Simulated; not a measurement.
**A Hubbard U under G0W0: Cs2CoAgF6 (Fm-3m)**

Aim: G0W0 for Cs2CoAgF6 (Fm-3m) as the U on Ag d of the start is raised.

Method: G0W0 on a series of starts, plane waves, PAW.

In doubt: one-shot GW on d or f shells is unsure, so the values of those runs are not to be relied on.

### Step 1. Set-up

It takes space group Fm-3m (No. 225, cubic). Conventional cell: a = 8.946 Å, b = 8.946 Å, c = 8.946 Å, α = 90.00°, β = 90.00°, γ = 90.00°. Nearest to Cs lie 12 F at 3.18 Å. Nearest to Co lie 6 F at 1.90 Å. Nearest to Ag lie 6 F at 2.57 Å. Nearest to F lie 1 Co at 1.90 Å and 1 Ag at 2.57 Å and 4 Cs at 3.18 Å. Farther neighbours and most contacts between anions are not listed.

The cell is the Materials Project's (PBE, PBE+U or r2SCAN) relaxed one; the ions were relaxed with PBE or PBE+U in the database cell. Spin-orbit coupling is left out unless a step names it.

### Step 2. Start PBE

Now the one-shot GW correction: screening in the RPA, then the self-energy of the levels asked for. This step takes PAW set soft_1 files.

This step: G0W0 on PBE, plane waves, PAW; PAW set soft_1.

Contents of input.yaml:

```yaml
crystal:
  lattice:
    - [0.0, 4.4729692616, 4.4729692616]
    - [4.4729692616, 0.0, 4.4729692616]
    - [4.4729692616, 4.4729692616, 0.0]
  atoms:
    - { symbol: Cs, position: [0.25, 0.25, 0.25] }
    - { symbol: Cs, position: [0.75, 0.75, 0.75] }
    - { symbol: Co, position: [0.0, 0.0, 0.0] }
    - { symbol: Ag, position: [0.5, 0.5, 0.5] }
    - { symbol: F, position: [0.212751416, 0.212751416, 0.787248584] }
    - { symbol: F, position: [0.212751416, 0.787248584, 0.787248584] }
    - { symbol: F, position: [0.787248584, 0.787248584, 0.212751416] }
    - { symbol: F, position: [0.212751416, 0.787248584, 0.212751416] }
    - { symbol: F, position: [0.787248584, 0.212751416, 0.787248584] }
    - { symbol: F, position: [0.787248584, 0.212751416, 0.212751416] }
kpoints:
  mp_grid: { grid: [2, 2, 2] }
hamiltonian:
  xc: pbe
  pseudopotentials: { kind: paw, paw: { folder: soft_1 } }
scf:
  occupations: { method: fixed }
gw:
  n_empty_bands: 746
  ecut_chi: 150.0
  qp_bands: [v3, c3]
  qp_kpoints: band_edges
  screening: { model: contour_deformation }
```

On the command line:

```bash
> dft run input.yaml --threads 2 --pin off --max-ram 92160MiB --backend cuda --events-out ev --progress --plain --runs-dir out --devices 1 --max-vram 13GiB
```

Numbers of over 12 decimals in the logs are rounded to 6 here.

Output:

```text
GPUs: using 1 of 1 available (devices: 1).
Engine: dft, x86_64-unknown-linux-gnu
Pseudopotentials: kind: paw
Pseudopotential: Cs, paw, valence charge 9, recommended cutoff 420 eV (normal), soft_1/Cs.paw
Pseudopotential: Co, paw, valence charge 17, recommended cutoff 420 eV (normal), soft_1/Co.paw
Pseudopotential: Ag, paw, valence charge 19, recommended cutoff 420 eV (normal), soft_1/Ag.paw
Pseudopotential: F, paw, valence charge 7, recommended cutoff 420 eV (normal), soft_1/F.paw
Functional definition: PBE
  parameter kappa = 0.804
  parameter beta = 0.066725
  exchange = pbe_x(kappa = kappa, mu = beta*pi^2/3)
  correlation = pbe_c(beta = beta)
device memory: the entry about to start is reckoned to put 2.8 GiB on a device that reports 35.6 GiB free (of which the cap on the GPU budget leaves the run 13.0 GiB)
GPU FFT provider: cuFFT
GPU libraries: cuBLAS 13.8.2, cuFFT 12.4.0, cuSOLVER 12.3.4
Crystal: 10 atoms, lattice volume = 178.985 Å³
Basis set: ecut = 420 eV, 3479 PW (Γ)
Bands: 58, of which v1, the nominal top of the filled ones, is band 48 counted from 1 (47 counted from 0)
Symmetry: 48 space group operations
Space group: Fm-3m (ITA 225), of the structure as read, at distance tolerance 5.6e-5 Å
k-points: 3 of 8
Non-local potential: Cs, projectors of the file, l = 0: 3, l = 1: 2, l = 2: 2, l = 3: 2
Non-local potential: Co, projectors of the file, l = 0: 3, l = 1: 2, l = 2: 3, l = 3: 1
Non-local potential: Ag, projectors of the file, l = 0: 3, l = 1: 2, l = 2: 2, l = 3: 1
Non-local potential: F, projectors of the file, l = 0: 2, l = 1: 2, l = 2: 1
PAW form: soft (Blöchl's): semilocal exchange-correlation on the pseudo side does not see the compensation charge
PAW one-centre angular grid: Cs, 194 points (default); XC on 64 Gauss nodes
PAW one-centre angular grid: Co, 590 points (default); XC on 64 Gauss nodes
PAW one-centre angular grid: Ag, 590 points (default); XC on 64 Gauss nodes
PAW one-centre angular grid: F, 110 points (default); XC on 64 Gauss nodes
Initial density: superposition of atomic densities (chi_scale 0.1, normalization cell, long waves kept (reshape's long-wave potential 0.01 eV rms))
Initial wavefunctions: pseudopotential atomic-orbital guess
GPU buffer pool allocated for 91125 grid points (all kernels)
GPU transforms: local potential and band sums: pruned to the plane-wave sphere, on 45×45×45
Functional: x = pbe(κ = 0.804, μ = 0.219515), c = pbe(β = 0.066725)
SCF iter   1: F=—  HF=-28937.254029 eV  |F-HF|=—  |Δ(HF+E_count)|=         —  Δρ=3.34e-1  dr2=1.62e2  ethr=3.10e-3  ⟨swp⟩=5.0  Hψ=550  notcnv=0  defer=20
preconditioner: auto → Resta (q_TF=auto, 2.459 Å⁻¹)  ε∞=5.0  [insulator: Δε(μ)=0.235 eV  Ē_g=12.372 eV  n_scr=58 (ndim 8)  ℏωp=24.8 eV  f_vac=0.014  ε∞_Penn≈5.0]
SCF iter   2: F=—  HF=-28963.262687 eV  |F-HF|=—  |Δ(HF+E_count)|=    2.60e1  Δρ=5.77e-1  dr2=5.86e2  ethr=3.10e-3  ⟨swp⟩=5.0  Hψ=533  notcnv=0  defer=17  recentre
SCF iter   3: F=—  HF=-28914.567069 eV  |F-HF|=—  |Δ(HF+E_count)|=    4.87e1  Δρ=7.84e-2  dr2=9.29e0  ethr=3.10e-3  ⟨swp⟩=3.0  Hψ=509  notcnv=0  defer=22
SCF iter   4: F=—  HF=-28913.239306 eV  |F-HF|=—  |Δ(HF+E_count)|=    1.33e0  Δρ=3.44e-2  dr2=1.48e0  ethr=3.10e-3  ⟨swp⟩=2.0  Hψ=249  notcnv=0  defer=24
SCF iter   5: F=—  HF=-28912.999620 eV  |F-HF|=—  |Δ(HF+E_count)|=   2.40e-1  Δρ=1.68e-2  dr2=3.94e-1  ethr=1.54e-3  ⟨swp⟩=2.0  Hψ=301  notcnv=0  defer=24
SCF iter   6: F=—  HF=-28912.980255 eV  |F-HF|=—  |Δ(HF+E_count)|=   1.94e-2  Δρ=8.64e-3  dr2=1.28e-1  ethr=4.11e-4  ⟨swp⟩=2.0  Hψ=207  notcnv=0  defer=24
SCF iter   7: F=—  HF=-28912.969056 eV  |F-HF|=—  |Δ(HF+E_count)|=   1.12e-2  Δρ=2.11e-3  dr2=1.29e-2  ethr=1.33e-4  ⟨swp⟩=2.0  Hψ=187  notcnv=0  defer=24
SCF iter   8: F=—  HF=-28912.966948 eV  |F-HF|=—  |Δ(HF+E_count)|=   2.11e-3  Δρ=1.13e-3  dr2=2.61e-3  ethr=1.35e-5  ⟨swp⟩=2.0  Hψ=231  notcnv=0  defer=24
[...]
SCF 1 converged in 13 iterations: F = -28912.966120 eV  dr2 = 5.82e-8
[...]
device memory: the entry about to start is reckoned to put 3.4 GiB on a device that reports 35.5 GiB free (of which the cap on the GPU budget leaves the run 13.0 GiB)
NSCF: frozen V_eff on 3 k-points
[...]
device memory: the entry about to start is reckoned to put 4.4 GiB on a device that reports 35.6 GiB free (of which the cap on the GPU budget leaves the run 13.0 GiB)
NSCF: frozen V_eff on 3 k-points
G₀W₀ screening: q 1/3
[... further progress lines ...]
device memory: the entry about to start is reckoned to put 1.2 GiB on a device that reports 35.5 GiB free (of which the cap on the GPU budget leaves the run 13.0 GiB)
NSCF: frozen V_eff on 1 k-points
device memory: the entry about to start is reckoned to put 1.2 GiB on a device that reports 35.5 GiB free (of which the cap on the GPU budget leaves the run 13.0 GiB)
NSCF: frozen V_eff on 1 k-points
SCF converged after 13 iterations
Free energy (F): -28912.966120 eV
Harris-Foulkes:  -28912.966120 eV  (|F-HF|=2.42e-8)
Internal energy: -28912.966120 eV  (E = F + TS)
E sigma→0 (E₀):  -28912.966120 eV
Fermi energy:    5.509118 eV
--- Per-component energies (eV) ---
  E_band       = -1078.890986
  E_kinetic    = 2227.280593
  E_local      = -12633.847145  (includes V_loc(G=0)·N_el)
  E_nonlocal   = 1035.742058
  E_hartree    = 5488.395610
  E_xc         = -1069.418485
  E_vxc        = -1183.367540  (∫ρ·V_xc dr)
  E_paw        = -16875.839742  (= ΣΔE_a)
  E_vpaw       = -1501.490800  (= ΣTr[D̂ρ^β])
  E_aug_tail   = 0.004478  (compensation charges beyond the density's cutoff)
  E_ewald      = -7085.283487
  E_smearing   = -0.000000  (= −TS)
  E_closure    = 0.000000  (closes the sum)
  Σ components = -28912.966120   (vs F -28912.966120, Δ=0.00e0)
--- Band table (eV) ---
  k-point 0: bands = [... 44 lower, 3.5984, 5.5091, 5.5091, 5.5091, 7.2117, 7.2117, 7.8805, 11.5564, ... 6 higher]
  k-point 1: bands = [... 44 lower, 4.0302, 5.4297, 5.4722, 5.4722, 6.9256, 6.9256, 8.6933, 11.8203, ... 6 higher]
  k-point 2: bands = [... 44 lower, 3.6783, 5.4333, 5.4855, 5.4855, 6.3504, 7.2159, 9.3640, 11.5607, ... 6 higher]
--- G₀W₀: contour deformation, 8 samples at zero and on the imaginary axis and 1 off it, 8 q-points, 746 empty bands' worth ---
  eigenvalues of the whole cell's RPA ε∞ on this k-mesh (on a slab, of 1 + 4πα/V) = 3.1634, 3.1634, 3.1634; static W/v taken at q = 0 is 0.316119
  bands read: the sum over 794 bands ends inside a degenerate multiplet in 1 slot, whose members it reads at an even weight; the widest, k=0: bands 794 to 795 (counted from 1) at 1/2 each
  gw.qp_kpoints: band_edges: 3 of 3 stored k-points solved, in 1 pass; an edge of the gap read off the rows below is read off those points alone
  `?` marks the rows in doubt; gw_qp.tsv's column doubts and the gw_qp event give each row's grounds
    ik  band        ε_KS         Σx   Σc(E_QP)       V_xc       Z   E_QP_lin       E_QP  E_QP is
     0    46      5.5091   -41.8539     8.5317   -32.7430  0.6351     4.9063     4.9300  root
     0    47      5.5091   -41.8539     8.5317   -32.7430  0.6351     4.9063     4.9300  root
     0    48      5.5091   -41.8539     8.5317   -32.7430  0.6351     4.9063     4.9300  root
     0    49      7.2117   -24.7632    -6.4286   -32.7324  0.6527     8.9081     8.7523  root ?
     0    50      7.2117   -24.7632    -6.4286   -32.7324  0.6527     8.9081     8.7523  root ?
     0    51      7.8805    -7.6208    -4.2591   -12.6427  0.7946     8.6594     8.6432  root
     1    46      5.4297   -41.9900     8.6758   -32.7757  0.6267     4.8677     4.8911  root
     1    47      5.4722   -41.9550     8.6260   -32.7723  0.6306     4.8924     4.9155  root
     1    48      5.4722   -41.9550     8.6260   -32.7723  0.6306     4.8924     4.9155  root
     1    49      6.9256   -23.5620    -6.8050   -31.9931  0.6571     8.6898     8.5517  root ?
     1    50      6.9256   -23.5620    -6.8050   -31.9931  0.6571     8.6898     8.5517  root ?
     1    51      8.6933    -9.1582    -4.3229   -14.2892  0.7588     9.5299     9.5014  root
     2    46      5.4333   -41.9381     8.6262   -32.7606  0.6285     4.8577     4.8820  root
     2    47      5.4855   -42.1477     8.6712   -32.9229  0.6304     4.9095     4.9319  root
     2    48      5.4855   -42.1477     8.6712   -32.9229  0.6304     4.9095     4.9319  root
     2    49      6.3504   -19.7110    -6.3404   -27.5837  0.6951     7.9707     7.8828  root
     2    50      7.2159   -24.7895    -6.4427   -32.7748  0.6524     8.9160     8.7585  root ?
     2    51      9.3640   -13.0444    -4.9849   -19.2627  0.6439    10.3226    10.5974  root ?
```

The job ended after 16 s (1 × NVIDIA H100 80GB HBM3 (shared by 6 runs) with 2 threads of AMD EPYC 7R13 (Zen 3), shared host; peak memory 1.6 GiB; 15 s of CPU time).

Reading the cycles: dr2 is the Hartree energy of the density residual (eV), the measure of convergence; HF is the Harris–Foulkes estimate of the energy, which meets the free energy F at convergence.

This step gave:

| Property | Result |
| --- | --- |
| bands summed | 794 |
| RPA ε∞ on this mesh (eigenvalues) | 3.163, 3.163, 3.163 |
| plane waves in the screening matrix | 725 |
| q-points in the mesh | 8 |
| G0W0 gap on the mesh | 2.951 eV |
| k of the valence top | 0, -0.5, -0.5 |
| k of the conduction bottom | 0, -0.5, -0.5 |
| starting gap on the mesh | 0.8413 eV |
| Z at the valence top | 0.6304 |
| Z at the conduction bottom | 0.6951 |
| least direct G0W0 gap on the computed points | 2.951 eV |

The gap on the mesh goes from 0.84 eV to 2.95 eV, a correction of +2.11 eV, though a band edge has moved to another state.

### Step 3. Start PBE+U(Ag-d,2)

A Hubbard term shifts the chosen shell in the start, and with it the screening and the orbitals.

This step: G0W0 on PBE+U, plane waves, PAW; PAW set soft_1.

Edit input.yaml of step 2 so:

```diff
@@ -20,2 +20,5 @@
   xc: pbe
+  hubbard:
+    projectors: ortho-atomic
+    sites: [{ species: Ag, l: d, u_eff: 2.0 }]
   pseudopotentials: { kind: paw, paw: { folder: soft_1 } }
```

Output:

```text
GPUs: using 1 of 1 available (devices: 1).
[...]
GPU FFT provider: cuFFT
GPU libraries: cuBLAS 13.8.2, cuFFT 12.4.0, cuSOLVER 12.3.4
Crystal: 10 atoms, lattice volume = 178.985 Å³
Basis set: ecut = 420 eV, 3479 PW (Γ)
Bands: 58, of which v1, the nominal top of the filled ones, is band 48 counted from 1 (47 counted from 0)
Symmetry: 48 space group operations
[...]
k-points: 3 of 8
[...]
GPU buffer pool allocated for 91125 grid points (all kernels)
[...]
SCF iter   1: F=—  HF=-28937.193571 eV  |F-HF|=—  |Δ(HF+E_count)|=         —  Δρ=3.34e-1  dr2=1.62e2  ethr=3.10e-3  ⟨swp⟩=5.0  Hψ=550  notcnv=0  defer=20
[...]
SCF iter  13: F=-28912.924230 eV  HF=-28912.924230 eV  |F-HF|=3.18e-8  |Δ(HF+E_count)|=   2.41e-7  Δρ=6.02e-6  dr2=6.81e-8  ethr=1.04e-10  ⟨swp⟩=10.0  Hψ=788  notcnv=0
SCF 1 converged in 13 iterations: F = -28912.924230 eV  dr2 = 6.81e-8
[...]
1    46      5.3867   -41.9859     8.5933   -32.7683  0.6450     4.7308     4.7625  root
     1    47      5.4298   -41.9450     8.5412   -32.7606  0.6487     4.7566     4.7867  root
     1    48      5.4298   -41.9450     8.5412   -32.7606  0.6487     4.7566     4.7867  root
     1    49      6.8870   -23.5338    -6.6690   -31.9868  0.6754     8.7769     8.6710  root ?
     1    50      6.8870   -23.5338    -6.6690   -31.9868  0.6754     8.7769     8.6710  root ?
     1    51      8.7168    -9.1281    -4.2139   -14.2606  0.7876     9.6603     9.6353  root
     2    46      5.3823   -41.9518     8.5657   -32.7597  0.6457     4.7239     4.7559  root
     2    47      5.4428   -42.1386     8.5869   -32.9116  0.6483     4.7738     4.8026  root
     2    48      5.4428   -42.1386     8.5869   -32.9116  0.6483     4.7738     4.8026  root
     2    49      6.3215   -19.7751    -6.2808   -27.7189  0.7095     8.0563     7.9845  root
     2    50      7.1560   -24.6322    -6.4005   -32.7801  0.6740     9.0277     8.9034  root ?
     2    51      9.3743   -12.8909    -5.0364   -19.0857  0.7167    10.5582    10.5327  root
[key lines of the parts left out:]
SCF converged after 13 iterations
Free energy (F): -28912.924230 eV
Fermi energy:    5.461598 eV
```

It took 12 s on 1 × NVIDIA H100 80GB HBM3 (shared by 6 runs) with 2 threads; peak memory 1.6 GiB; 14 s of CPU time.

This step gave:

```
bands summed                                 : 794
RPA ε∞ on this mesh (eigenvalues)            : 2.972, 2.972, 2.972
plane waves in the screening matrix          : 725
q-points in the mesh                         : 8
G0W0 gap on the mesh                         : 3.181 eV
k of the valence top                         : 0, 0, 0
k of the conduction bottom                   : 0, -0.5, -0.5
starting gap on the mesh                     : 0.8599 eV
Z at the valence top                         : 0.6523
Z at the conduction bottom                   : 0.7095
least direct G0W0 gap on the computed points : 3.182 eV
```

Against the run with 2×2×2 mesh, 746 empty bands, screening to 150 eV, PAW set soft_1 files on PBE, the gap moves by +0.23 eV.

### Step 4. Start PBE+U(Ag-d,3)

Edit input.yaml of step 3 so:

```diff
@@ -22,3 +22,3 @@
     projectors: ortho-atomic
-    sites: [{ species: Ag, l: d, u_eff: 2.0 }]
+    sites: [{ species: Ag, l: d, u_eff: 3.0 }]
   pseudopotentials: { kind: paw, paw: { folder: soft_1 } }
```

Output:

```text
GPUs: using 1 of 1 available (devices: 1).
[...]
GPU FFT provider: cuFFT
GPU libraries: cuBLAS 13.8.2, cuFFT 12.4.0, cuSOLVER 12.3.4
Crystal: 10 atoms, lattice volume = 178.985 Å³
Basis set: ecut = 420 eV, 3479 PW (Γ)
Bands: 58, of which v1, the nominal top of the filled ones, is band 48 counted from 1 (47 counted from 0)
Symmetry: 48 space group operations
[...]
k-points: 3 of 8
[...]
2    47      5.4275   -42.1350     8.5594   -32.9073  0.6537     4.7274     4.7592  root
     2    48      5.4275   -42.1350     8.5594   -32.9073  0.6537     4.7274     4.7592  root
     2    49      6.3110   -19.7982    -6.2594   -27.7655  0.7139     8.0843     8.0189  root
     2    50      7.1338   -24.5743    -6.3885   -32.7777  0.6790     9.0576     8.9487  root ?
     2    51      9.3781   -12.8374    -4.9746   -19.0236  0.7346    10.6263    10.5897  root
[key lines of the parts left out:]
SCF converged after 14 iterations
Free energy (F): -28912.907888 eV
Fermi energy:    5.444780 eV
```

Run time: 15 s. Hardware: 1 × NVIDIA H100 80GB HBM3 (shared by 6 runs) with 2 threads; peak memory 1.6 GiB; 20 s of CPU time.

This step gave:

| Quantity | Value |
| --- | --- |
| bands summed | 794 |
| RPA ε∞ on this mesh (eigenvalues) | 2.915, 2.915, 2.915 |
| plane waves in the screening matrix | 725 |
| G0W0 gap on the mesh | 3.259 eV |
| k of the valence top | 0, 0, 0 |
| k of the conduction bottom | 0, -0.5, -0.5 |
| starting gap on the mesh | 0.8662 eV |
| least direct G0W0 gap on the computed points | 3.260 eV |

Against the run with 2×2×2 mesh, 746 empty bands, screening to 150 eV, PAW set soft_1 files on PBE+U(Ag-d,2), the gap moves by +0.08 eV.

### Step 5. Start PBE+U(Ag-d,10)

Edit input.yaml of step 4 so:

```diff
@@ -22,3 +22,3 @@
     projectors: ortho-atomic
-    sites: [{ species: Ag, l: d, u_eff: 3.0 }]
+    sites: [{ species: Ag, l: d, u_eff: 10.0 }]
   pseudopotentials: { kind: paw, paw: { folder: soft_1 } }
```

Output:

```text
GPUs: using 1 of 1 available (devices: 1).
[...]
GPU FFT provider: cuFFT
GPU libraries: cuBLAS 13.8.2, cuFFT 12.4.0, cuSOLVER 12.3.4
Crystal: 10 atoms, lattice volume = 178.985 Å³
Basis set: ecut = 420 eV, 3479 PW (Γ)
Bands: 58, of which v1, the nominal top of the filled ones, is band 48 counted from 1 (47 counted from 0)
Symmetry: 48 space group operations
[...]
k-points: 3 of 8
[...]
1    47      5.3628   -41.9255     8.4325   -32.7392  0.6679     4.5622     4.6090  root
[...]
2    48      5.3752   -42.1210     8.4782   -32.8909  0.6674     4.5791     4.6234  root
     2    49      6.2744   -19.8768    -6.2013   -27.9191  0.7256     8.1689     8.1154  root
     2    50      7.0515   -24.3616    -6.3720   -32.7433  0.6885     9.1191     9.0612  root
     2    51      9.3925   -12.6581    -4.7953   -18.8124  0.7650    10.7971    10.7515  root
[key lines of the parts left out:]
SCF converged after 13 iterations
Free energy (F): -28912.837579 eV
Fermi energy:    5.387035 eV
```

Run time: 12 s. Hardware: 1 × NVIDIA H100 80GB HBM3 (shared by 6 runs) with 2 threads; peak memory 1.6 GiB; 12 s of CPU time.

This step gave:

- bands summed: 794
- RPA ε∞ on this mesh (eigenvalues): 2.750, 2.750, 2.750
- plane waves in the screening matrix: 725
- G0W0 gap on the mesh: 3.492 eV
- k of the valence top: 0, -0.5, -0.5
- k of the conduction bottom: 0, -0.5, -0.5
- starting gap on the mesh: 0.8873 eV
- least direct G0W0 gap on the computed points: 3.492 eV

Against the run with 2×2×2 mesh, 746 empty bands, screening to 150 eV, PAW set soft_1 files on PBE+U(Ag-d,3), the gap moves by +0.23 eV, while the start moved by +0.02 eV.

### Step 6. The series

All with 2×2×2 mesh, 746 empty bands, screening to 150 eV, PAW set soft_1 files. Times are wall times on 1 × NVIDIA H100 80GB HBM3 (shared by 6 runs) with 2 threads of AMD EPYC 7R13 (Zen 3), shared host, good to a factor of about two.

| U on Ag d (eV) | starting gap (eV) | G0W0 gap (eV) | shift (eV) | mean RPA ε∞ | time |
| --- | --- | --- | --- | --- | --- |
| 0 | 0.84 | 2.95 | +2.11 | 3.16 | 16 s |
| 2 | 0.86 | 3.18 | +2.32 | 2.97 | 12 s |
| 3 | 0.87 | 3.26 | +2.39 | 2.91 | 15 s |
| 10 | 0.89 | 3.49 | +2.60 | 2.75 | 12 s |

### Step 7. Results

```yaml
pbe: start 0.84 eV, G0W0 2.95 eV
pbe_u_ag_d_2: start 0.86 eV, G0W0 3.18 eV
pbe_u_ag_d_3: start 0.87 eV, G0W0 3.26 eV
pbe_u_ag_d_10: start 0.89 eV, G0W0 3.49 eV
known_limits: not at the basis limit; no spin polarisation; d shell near the gap, gap tends to lie low; d states lean on the start; no spin-orbit coupling; coarse k mesh
```

What this shows: From 0 to 10 eV the starting gap changes by +0.05 eV and the G0W0 gap by +0.54 eV, while the mean ε∞ goes from 3.16 to 2.75. The correction stays positive over the whole series, so no start here reproduces itself. Bands and cutoff are finite, so the gap is not at the basis limit. The miss can reach some tenths of an eV and take either sign; the mesh is an error of its own. The 2×2×2 mesh is coarse for this cell (its supercell is 13 Å along the shortest edge). The RPA ε∞ on it, from the PBE start, is 3.16; such meshes misread the long-range screening, most where the gap is narrow. The runs have no spin polarisation. For a closed low-spin shell that is the natural state; where a d or f shell is open it is a constraint, and the gap is then not the crystal's own. A d shell, filled or nearly so, lies near the gap. One-shot GW converges very slowly in bands there, not always from below, and on a semilocal start the gap tends to come out low; starts rich in exact exchange can overshoot instead. With d states at the gap, one-shot GW leans hard on its start. The many-body steps are scalar-relativistic: spin-orbit coupling is not in them.

[Paths, hosts, dates, memory and timing lines, banners, echoed tables and standing remarks are left out of the program output.]

[Logs are printed without paths, hosts, clocks, repeated set-up lines and the standing remarks that a program may print on its own settings, such as how far it seeks lower states.]

[Runs of the session that timed out or met a known fault of the program may be left out.]

[Cells called generated may have been cut or substituted from an entry of the Crystallography Open Database or the Materials Project.]

[Hosts, paths, dates, database ids (printed as entryN), source tags and the programs' standing remarks are cut or masked in the printed files.]
